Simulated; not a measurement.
## One crystal, many levels of theory: MgI2 (layers cut from the bulk crystal)

Aim: the gap of MgI2 (layers cut from the bulk crystal) at several levels of theory on one structure, with the time that each takes.

Method: density functionals, hybrids and G0W0, plane waves, PAW.

### 1. Starting point

The cell holds 3 atoms: 2 I and 1 Mg. Cell: a = 4.133 Å, b = 4.133 Å, c = 29.900 Å, α = 90.0°, β = 90.0°, γ = 120.0°. It derives from MgI2. Vacuum lies along c.

The structure was relaxed with PBE-D3(BJ). At the settings of the band run the largest force is still 0.09 eV/Å. The runs that relaxed it are not among those shown. Spin-orbit coupling is left out unless a step names it. The Coulomb interaction is cut off across the vacuum.

### 2. PBE on the 6×6×1 mesh

The cheap functional maps the bands first; the places of the edges decide which points the dearer methods must see.

This step: DFT, PBE, plane waves, PAW; PAW set soft_1.

input.yaml reads:

```yaml
crystal:
  lattice:
    - [4.1332292702, 0.0, 0.0]
    - [-2.0666146351, 3.5794815476, 0.0]
    - [0.0, 0.0, 29.9]
  atoms:
    - { symbol: I, position: [0.6666666667, 0.3333333333, 0.4437708976] }
    - { symbol: Mg, position: [0.0, 0.0, 0.5] }
    - { symbol: I, position: [0.3333333333, 0.6666666667, 0.5562291024] }
  periodic: [true, true, false]
kpoints:
  mp_grid: { grid: [6, 6, 1] }
  band_path:
    path:
      - [0, 0, 0]
      - [0.5, 0, 0]
      - [0.3333333333333, 0.3333333333333, 0]
      - [0, 0, 0]
    npoints: 10
hamiltonian:
  xc: pbe
  pseudopotentials: { kind: paw, paw: { folder: soft_1 } }
scf:
  occupations: { method: fermi_dirac, width: 0.02 }
  n_extra_bands: 5
output:
  eigenvalues: true
  forces: true
  stress: true
  write_density: true
  write_potential: true
  elf: true
  volumetric_format: npy
```

Started as:

```sh
dft run input.yaml --threads 3 --pin off --max-ram 92160MiB --backend cuda --events-out ev --progress --plain --runs-dir out --devices 1 --max-vram 13GiB
```

Numbers of over 12 decimals in the logs are rounded to 6 here.

What it wrote:

```text
scf.n_extra_bands = 5 over 22 filled bands (N_el = 44.0): the run solves 27 bands
GPUs: using 1 of 1 available (devices: 1).
Engine: dft, x86_64-unknown-linux-gnu
Pseudopotentials: kind: paw
Pseudopotential: I, paw, valence charge 17, recommended cutoff 420 eV (normal), soft_1/I.paw
Pseudopotential: Mg, paw, valence charge 10, recommended cutoff 420 eV (normal), soft_1/Mg.paw
Functional definition: PBE
  parameter kappa = 0.804
  parameter beta = 0.066725
  exchange = pbe_x(kappa = kappa, mu = beta*pi^2/3)
  correlation = pbe_c(beta = beta)
device memory: the entry about to start is reckoned to put 4.5 GiB on a device that reports 39.5 GiB free (of which the cap on the GPU budget leaves the run 13.0 GiB)
GPU FFT provider: cuFFT
GPU libraries: cuBLAS 13.8.2, cuFFT 12.4.0, cuSOLVER 12.3.4
Crystal: 3 atoms, lattice volume = 442.365 Å³
Basis set: ecut = 420 eV, 8547 PW (Γ), exchange–correlation on 60×60×400 points (8 copies of the dense FFT grid, shifted against one another)
Bands: 27, of which v1, the nominal top of the filled ones, is band 22 counted from 1 (21 counted from 0)
Symmetry: 12 space group operations
Space group: P-3m1 (ITA 164), of the structure as read, at distance tolerance 7.6e-5 Å
k-points: 7 of 36
Non-local potential: I, projectors of the file, l = 0: 2, l = 1: 2, l = 2: 2, l = 3: 1
Non-local potential: Mg, projectors of the file, l = 0: 3, l = 1: 2, l = 2: 1
PAW form: soft (Blöchl's): semilocal exchange-correlation on the pseudo side does not see the compensation charge
PAW one-centre angular grid: I, 590 points (default); XC on 64 Gauss nodes
PAW one-centre angular grid: Mg, 110 points (default); XC on 64 Gauss nodes
Initial density: superposition of atomic densities (neutral atoms: chi_scale 0, normalization atom)
Initial wavefunctions: pseudopotential atomic-orbital guess
GPU buffer pool allocated for 180000 grid points (all kernels)
GPU transforms: local potential and band sums: pruned to the plane-wave sphere, on 27×27×200
Functional: x = pbe(κ = 0.804, μ = 0.219515), c = pbe(β = 0.066725)
iter 1 solved again at ethr=1.27e-3 eV; its pass at ethr=3.10e-3 eV (dr2=5.61e-1 eV) is discarded
SCF iter   1: F=—  HF=-16953.142130 eV  |F-HF|=—  |Δ(HF+E_count)|=         —  Δρ=7.99e-3  dr2=5.45e-1  ethr=1.27e-3  ⟨swp⟩=1.7  Hψ=1789  notcnv=0
preconditioner: auto → Resta (q_TF=auto, 1.857 Å⁻¹)  ε∞=1.5  [insulator: Δε(μ)=3.980 eV  Ē_g=10.255 eV  σ=0.020 eV  W_gap=1.00  n_scr=46 (ndim 8)  ℏωp=7.1 eV  f_vac=0.752  D(μ)=0.00/eV (n_scr^D=0)  ε∞_Penn≈1.5  vacuum switching on, ρ_ref=7.6e-3 e/Å³]
SCF iter   2: F=—  HF=-16953.017127 eV  |F-HF|=—  |Δ(HF+E_count)|=   1.25e-1  Δρ=3.78e-3  dr2=7.51e-2  ethr=1.24e-3  ⟨swp⟩=4.0  Hψ=337  notcnv=0
SCF iter   3: F=—  HF=-16953.014358 eV  |F-HF|=—  |Δ(HF+E_count)|=   2.77e-3  Δρ=1.48e-3  dr2=2.13e-2  ethr=1.71e-4  ⟨swp⟩=5.3  Hψ=458  notcnv=0
SCF iter   4: F=—  HF=-16953.011555 eV  |F-HF|=—  |Δ(HF+E_count)|=   2.80e-3  Δρ=5.07e-4  dr2=1.27e-3  ethr=4.85e-5  ⟨swp⟩=5.0  Hψ=440  notcnv=0  defer=1
SCF iter   5: F=—  HF=-16953.011680 eV  |F-HF|=—  |Δ(HF+E_count)|=   1.25e-4  Δρ=1.18e-4  dr2=3.44e-5  ethr=2.88e-6  ⟨swp⟩=3.0  Hψ=297  notcnv=0  defer=1
SCF iter   6: F=—  HF=-16953.011920 eV  |F-HF|=—  |Δ(HF+E_count)|=   2.40e-4  Δρ=1.75e-5  dr2=3.56e-6  ethr=7.82e-8  ⟨swp⟩=3.0  Hψ=311  notcnv=0  defer=1
SCF iter   7: F=-16953.011920 eV  HF=-16953.011920 eV  |F-HF|=3.15e-8  |Δ(HF+E_count)|=   2.07e-7  Δρ=2.65e-6  dr2=2.94e-8  ethr=2.27e-10  ⟨swp⟩=19.4  Hψ=2263  notcnv=0
SCF 1 converged in 7 iterations: F = -16953.011920 eV  dr2 = 2.94e-8
  Residual-converged pass: ⟨swp⟩=1.1  Hψ=218  notcnv=0  max |occ|·‖R‖ = 7.0e-9 eV (tolerance 1.0e-8 eV)  dr2=2.94e-8  dr2_onsite=6.22e-9  max |Δocc| = 0.0e0
[...]
device memory: the entry about to start is reckoned to put 3.2 GiB on a device that reports 39.4 GiB free (of which the cap on the GPU budget leaves the run 13.0 GiB)
NSCF: frozen V_eff on 31 k-points
SCF converged after 7 iterations
Free energy (F): -16953.011920 eV
Harris-Foulkes:  -16953.011920 eV  (|F-HF|=3.15e-8)
Internal energy: -16953.011920 eV  (E = F + TS)
E sigma→0 (E₀):  -16953.011920 eV
Fermi energy:    -4.528779 eV
--- Per-component energies (eV) ---
  E_band       = -1615.871201
  E_kinetic    = 389.189471
  E_local      = -73161.691829  (includes V_loc(G=0)·N_el)
  E_nonlocal   = 426.902293
  E_hartree    = 35845.539221
  E_xc         = -242.531446
  E_vxc        = -256.553789  (∫ρ·V_xc dr)
  E_paw        = -9870.598622  (= ΣΔE_a)
  E_vpaw       = -704.796842  (= ΣTr[D̂ρ^β])
  E_aug_tail   = -0.005136  (compensation charges beyond the density's cutoff)
  E_ewald      = 29660.184129
  E_smearing   = -0.000000  (= −TS)
  E_closure    = 0.000000  (closes the sum)
  Σ components = -16953.011920   (vs F -16953.011920, Δ=0.00e0)
--- Forces (eV/Å), atoms counted from 1 ---
  atom   1  I      0.00000000    -0.00000000    -0.08538936
  atom   2  Mg     0.00000000     0.00000000     0.00000000
  atom   3  I      0.00000000     0.00000000     0.08538936
  max |Σ_I F_I| component: 9.25e-18 eV/Å
--- 2D stress c σ (N/m, compression-positive) ---
        0.832502       0.000000       0.000000
        0.000000       0.832502       0.000000
        0.000000       0.000000       0.000000
  P = ½ c Tr σ = 0.8325 N/m
--- Band table (eV; the first three rows and the last of 7) ---
  k-point 0: bands = [... 18 lower, -6.6169, -6.6169, -6.3450, -6.3450, -2.2596, -1.3988 (-1.3988°), -0.3890 (-0.3957°), -0.3141, ... 1 higher]
  k-point 1: bands = [... 18 lower, -7.1518, -6.9377, -6.9118, -6.4373, -1.6068 (-1.6068°), -0.8621 (-0.8622°), -0.2725 (-0.2746°), -0.1582, ... 1 higher]
  k-point 2: bands = [... 18 lower, -7.9055, -7.3404, -6.9738, -6.6907, -2.2523, -0.8735, -0.3704 (-0.3704°), 0.5238, ... 1 higher]
  k-point 6: bands = [... 18 lower, -8.8179, -8.3294, -7.1619, -7.1619, -1.9237, 0.0585, 0.0585, 1.6951, ... 1 higher]
  ° read free of the cell's end (the report's vacuum.weakly_bound_levels)
```

Run time: 7 s. Hardware: 1 × NVIDIA H100 80GB HBM3 (shared by 6 runs) with 3 threads of AMD EPYC 7R13 (Zen 3), shared host; peak memory 1.1 GiB; 11 s of CPU time.

This step gave:

- filled bands: 22
- gap: 3.640 eV
- valence top at: Γ
- conduction bottom at: M
- least direct gap: 4.085 eV
- cell height: 29.9 Å
- thickness between outer atoms: 3.363 Å
- ionisation potential (top face): 6.345 eV
- electron affinity (top face): 2.705 eV

The gap is indirect, with the least direct gap 0.45 eV higher.

### 3. PBE+SOC on the 6×6×1 mesh

Spin-orbit coupling can split or shift the edges; a non-collinear run measures by how much.

This step: DFT, PBE with spin-orbit coupling, plane waves, PAW; PAW set soft_1.

input.yaml reads:

```yaml
crystal:
  lattice:
    - [4.1332292702, 0.0, 0.0]
    - [-2.0666146351, 3.5794815476, 0.0]
    - [0.0, 0.0, 29.9]
  atoms:
    - { symbol: I, position: [0.6666666667, 0.3333333333, 0.4437708976] }
    - { symbol: Mg, position: [0.0, 0.0, 0.5] }
    - { symbol: I, position: [0.3333333333, 0.6666666667, 0.5562291024] }
  periodic: [true, true, false]
kpoints:
  mp_grid: { grid: [6, 6, 1] }
  band_path:
    path: [[0.0, 0.0, 0.0], [0.5, 0.0, 0.0], [0.3333333333, 0.3333333333, 0.0]]
    npoints: 1
hamiltonian:
  xc: pbe
  pseudopotentials: { kind: paw_fr, paw: { folder: soft_1 } }
scf:
  occupations: { method: fixed }
  n_extra_bands: 10
magnetization:
  noncollinear: true
  spin_orbit: true
output:
  eigenvalues: true
  forces: true
  stress: true
```

What it wrote:

```text
[...]
GPUs: using 1 of 1 available (devices: 1).
[...]
non-collinear run that drives no moment, with spin-orbit: no starting moment large enough to seed its density (crystal.atoms[].spin), no starting occupations that ask for one, no magnetisation constraint and no magnetic field, so the semilocal B_xc is pinned to zero
[...]
GPU FFT provider: cuFFT
GPU libraries: cuBLAS 13.8.2, cuFFT 12.4.0, cuSOLVER 12.3.4
Crystal: 3 atoms, lattice volume = 442.365 Å³
Basis set: ecut = 420 eV, 8547 PW (Γ), exchange–correlation on 60×60×400 points (8 copies of the dense FFT grid, shifted against one another)
Bands: 54, of which v1, the nominal top of the filled ones, is band 44 counted from 1 (43 counted from 0)
Symmetry: 12 space group operations + 12 with time reversal
[...]
k-points: 7 of 36
[...]
atom   2  Mg     0.00000000     0.00000000     0.00000000
  atom   3  I     -0.00000000     0.00000000     0.09704162
  max |Σ_I F_I| component: 4.63e-18 eV/Å
--- 2D stress c σ (N/m, compression-positive) ---
        0.878691       0.000000       0.000000
        0.000000       0.878691       0.000000
        0.000000       0.000000       0.000000
  P = ½ c Tr σ = 0.8787 N/m
--- Band table (eV; the first three rows and the last of 7) ---
  k-point 0: bands = [... 40 lower, -6.2657, -6.2657, -5.9804, -5.9804, -2.2476, -2.2476, -1.3904 (-1.3904°), -1.3904 (-1.3904°), ... 6 higher]
  k-point 1: bands = [... 40 lower, -6.6694, -6.6694, -6.2676, -6.2676, -1.5977 (-1.5977°), -1.5977 (-1.5977°), -0.8565 (-0.8565°), -0.8565 (-0.8565°), ... 6 higher]
  k-point 2: bands = [... 40 lower, -7.0614, -7.0614, -6.4854, -6.4854, -2.2423, -2.2423, -0.8684, -0.8684, ... 6 higher]
  k-point 6: bands = [... 40 lower, -7.1781, -7.1781, -7.0307, -7.0307, -1.9219, -1.9219, 0.0371, 0.0371, ... 6 higher]
  ° read free of the cell's end (the report's vacuum.weakly_bound_levels)
[key lines of the parts left out:]
SCF converged after 7 iterations
Magnetization: |M| = 0.0000 μB,  M = (+0.0000, +0.0000, +0.0000) μB
Free energy (F): -16959.123380 eV
Fermi energy:    -5.980411 eV
```

Run time: 9.4 s. Hardware: 1 × NVIDIA H100 80GB HBM3 (shared by 6 runs) with 3 threads; peak memory 1.1 GiB.

This step gave:

```
gap                             : 3.286 eV
valence top at                  : Γ
conduction bottom at            : M
least direct gap                : 3.733 eV
cell height                     : 29.9 Å
thickness between outer atoms   : 3.363 Å
ionisation potential (top face) : 5.980 eV
electron affinity (top face)    : 2.694 eV
```

The gap stands −0.35 eV against PBE.

### 4. HSE06 on the 6×6×1 mesh

HSE06 mixes in a quarter of exact exchange at short range. Exchange couples all pairs of k points, which makes a full band path dear, so levels are read on the mesh and at chosen points.

This step: DFT, HSE06, plane waves, PAW; PAW set soft_1.

input.yaml, the sections that differ from step 3:

```yaml
hamiltonian:
  xc: hse06
  pseudopotentials: { kind: paw, paw: { folder: soft_1 } }
scf:
  occupations: { method: fixed }
  n_extra_bands: 5
output:
  eigenvalues: true
# crystal, kpoints: as in step 3
# magnetization: removed
```

What it wrote:

```text
[...]
GPUs: using 1 of 1 available (devices: 1).
[...]
davidson cushion auto → on  (no smearing: the cushion is to keep the highest requested band from converging to the state above it; pin scf.eigensolver.cushion to override)
[...]
GPU FFT provider: cuFFT
GPU libraries: cuBLAS 13.8.2, cuFFT 12.4.0, cuSOLVER 12.3.4
Crystal: 3 atoms, lattice volume = 442.365 Å³
Basis set: ecut = 420 eV, 8547 PW (Γ)
[...]
k-point 0: bands = [... 18 lower, -7.3076, -7.3076, -7.0120, -7.0120, -1.9108, -1.0835, -0.2788, -0.1651, ... 1 higher]
  k-point 1: bands = [... 18 lower, -7.8599, -7.6480, -7.6255, -7.1112, -1.2367, -0.5729, -0.1201, 0.1383, ... 1 higher]
  k-point 2: bands = [... 18 lower, -8.6940, -8.0922, -7.6931, -7.3848, -1.9370, -0.5825, -0.0632, 0.7933, ... 1 higher]
  k-point 6: bands = [... 18 lower, -9.6872, -9.1591, -7.8955, -7.8955, -1.5844, 0.4045, 0.4045, 2.0703, ... 1 higher]
  the weakly bound empty levels are not read free of the cell's end (exact_exchange)
[key lines of the parts left out:]
Free energy (F): -16962.913810 eV
Fermi energy:    -7.011980 eV
```

Elapsed: 29 s, on 1 × NVIDIA H100 80GB HBM3 (shared by 6 runs) with 3 threads; peak memory 1.4 GiB; 24 s of CPU time.

Numbers from this step:

```
gap                             : 4.597 eV
valence top at                  : Γ
conduction bottom at            : M
least direct gap                : 5.101 eV
ionisation potential (top face) : 7.012 eV
electron affinity (top face)    : 2.415 eV
```

The gap stands +0.96 eV against PBE.

### 5. G0W0@PBE, 6×6×1 mesh, 526 empty bands, screening to 65 eV, PAW set soft_1 files

G0W0 replaces the xc potential by the self-energy, built once from these orbitals. Only a window of levels is corrected, while the sums run over the empty bands that the input names. This step takes PAW set soft_1 files.

This step: G0W0 on PBE, plane waves, PAW; PAW set soft_1.

Edit input.yaml of step 4 so:

```diff
@@ -12,7 +12,4 @@
   mp_grid: { grid: [6, 6, 1] }
-  band_path:
-    path: [[0.0, 0.0, 0.0], [0.5, 0.0, 0.0], [0.3333333333, 0.3333333333, 0.0]]
-    npoints: 1
 hamiltonian:
-  xc: hse06
+  xc: pbe
   pseudopotentials: { kind: paw, paw: { folder: soft_1 } }
@@ -20,4 +17,8 @@
   occupations: { method: fixed }
-  n_extra_bands: 5
-output:
-  eigenvalues: true
+  convergence: { dr2_threshold: 1.0e-10 }
+gw:
+  n_empty_bands: 526
+  ecut_chi: 65.0
+  qp_bands: [v2, c2]
+  qp_kpoints: band_edges
+  screening: { model: contour_deformation }
```

What it wrote:

```text
GPUs: using 1 of 1 available (devices: 1).
[...]
GPU FFT provider: cuFFT
GPU libraries: cuBLAS 13.8.2, cuFFT 12.4.0, cuSOLVER 12.3.4
Crystal: 3 atoms, lattice volume = 442.365 Å³
Basis set: ecut = 420 eV, 8547 PW (Γ)
Bands: 27, of which v1, the nominal top of the filled ones, is band 22 counted from 1 (21 counted from 0)
[... 1 set-up line as in the run before ...]
[...]
k-points: 7 of 36
[...]
1    24     -0.8617    -4.2942    -2.8469    -7.9502  0.8402    -0.0447    -0.0527  root
[...]
6    21     -7.1620   -17.0196     1.7155   -13.9368  0.7919    -8.5612    -8.5293  root
     6    22     -7.1620   -17.0196     1.7155   -13.9368  0.7919    -8.5612    -8.5293  root
     6    23     -1.9237    -6.8705    -3.1219   -11.0490  0.8171    -0.8528    -0.8672  root
     6    24      0.0585    -5.1873    -3.1466    -9.3033  0.8231     1.0418     1.0279  root
[key lines of the parts left out:]
SCF converged after 9 iterations
Free energy (F): -16953.011945 eV
Fermi energy:    -6.345027 eV
```

It took 48 s on 1 × NVIDIA H100 80GB HBM3 (shared by 6 runs) with 3 threads; peak memory 2.2 GiB.

This step gave:

```yaml
bands_summed: 548
plane_waves_in_the_screening_matrix: 537
g0w0_gap_on_the_mesh: 5.825 eV
k_of_the_valence_top: 0, 0, 0
k_of_the_conduction_bottom: 0, -0.5, 0
starting_gap_on_the_mesh: 3.640 eV
least_direct_g0w0_gap_on_the_computed_points: 6.275 eV
```

The gap on the mesh goes from 3.64 eV to 5.83 eV, a correction of +2.19 eV. Between the two edge states, bare exchange in place of the xc potential would open the gap by 6.66 eV, and correlation takes back 4.47 eV.

### 6. The ladder

Times are wall times on 1 × NVIDIA H100 80GB HBM3 (shared by 6 runs) with 3 threads of AMD EPYC 7R13 (Zen 3), shared host, good to a factor of about two. G0W0 rows are gaps on the mesh, lowered by the amount that the mesh misses the start's edges, a rough step that assumes the same correction there, and left as they are where G0W0 moved an edge. Each GW time includes its own self-consistent start, and the row with a band path holds that path's cost.

```tsv
level	mesh	empty bands, cutoff	gap (eV)	least direct gap (eV)	time
PBE	6×6×1	-	3.64	4.09	7 s
PBE+SOC	6×6×1	-	3.29	3.73	9.4 s
HSE06	6×6×1	-	4.60	5.10	29 s
G0W0@PBE	6×6×1	526, 65 eV	5.83	-	48 s
```

### 7. Outcome

| Quantity | Value |
| --- | --- |
| PBE | 3.64 eV |
| PBE+SOC | 3.29 eV |
| HSE06 | 4.60 eV |
| G0W0@PBE | 5.83 eV (548 bands) |
| how G0W0 is read | gap on the mesh, lowered by the amount that the mesh misses the start's edges, a rough step that assumes the same correction there |
| known limits | not at the basis limit; coarse mesh for a sheet; no spin-orbit coupling |

In words: No functional comes within 0.25 eV of G0W0@PBE. Of the functionals, HSE06 lies nearest G0W0@PBE (−1.23 eV). Spin-orbit coupling changes the PBE gap by −0.35 eV; only rows marked SOC hold it. Bands and cutoff are finite, so the gap is not at the basis limit. The miss can reach some tenths of an eV and take either sign; the mesh is an error of its own. The mesh in the plane is coarse for a sheet; gap and any exciton binding can still move on denser ones.

[Paths, hosts, dates, memory and timing lines, banners, echoed tables and standing remarks are left out of the program output.]

[Logs are printed without paths, hosts, clocks, repeated set-up lines and the standing remarks that a program may print on its own settings, such as how far it seeks lower states.]

[Runs of the session that timed out or met a known fault of the program may be left out.]

[Cells called generated may have been cut or substituted from an entry of the Crystallography Open Database or the Materials Project.]

[Hosts, paths, dates, database ids (printed as entryN), source tags and the programs' standing remarks are cut or masked in the printed files.]
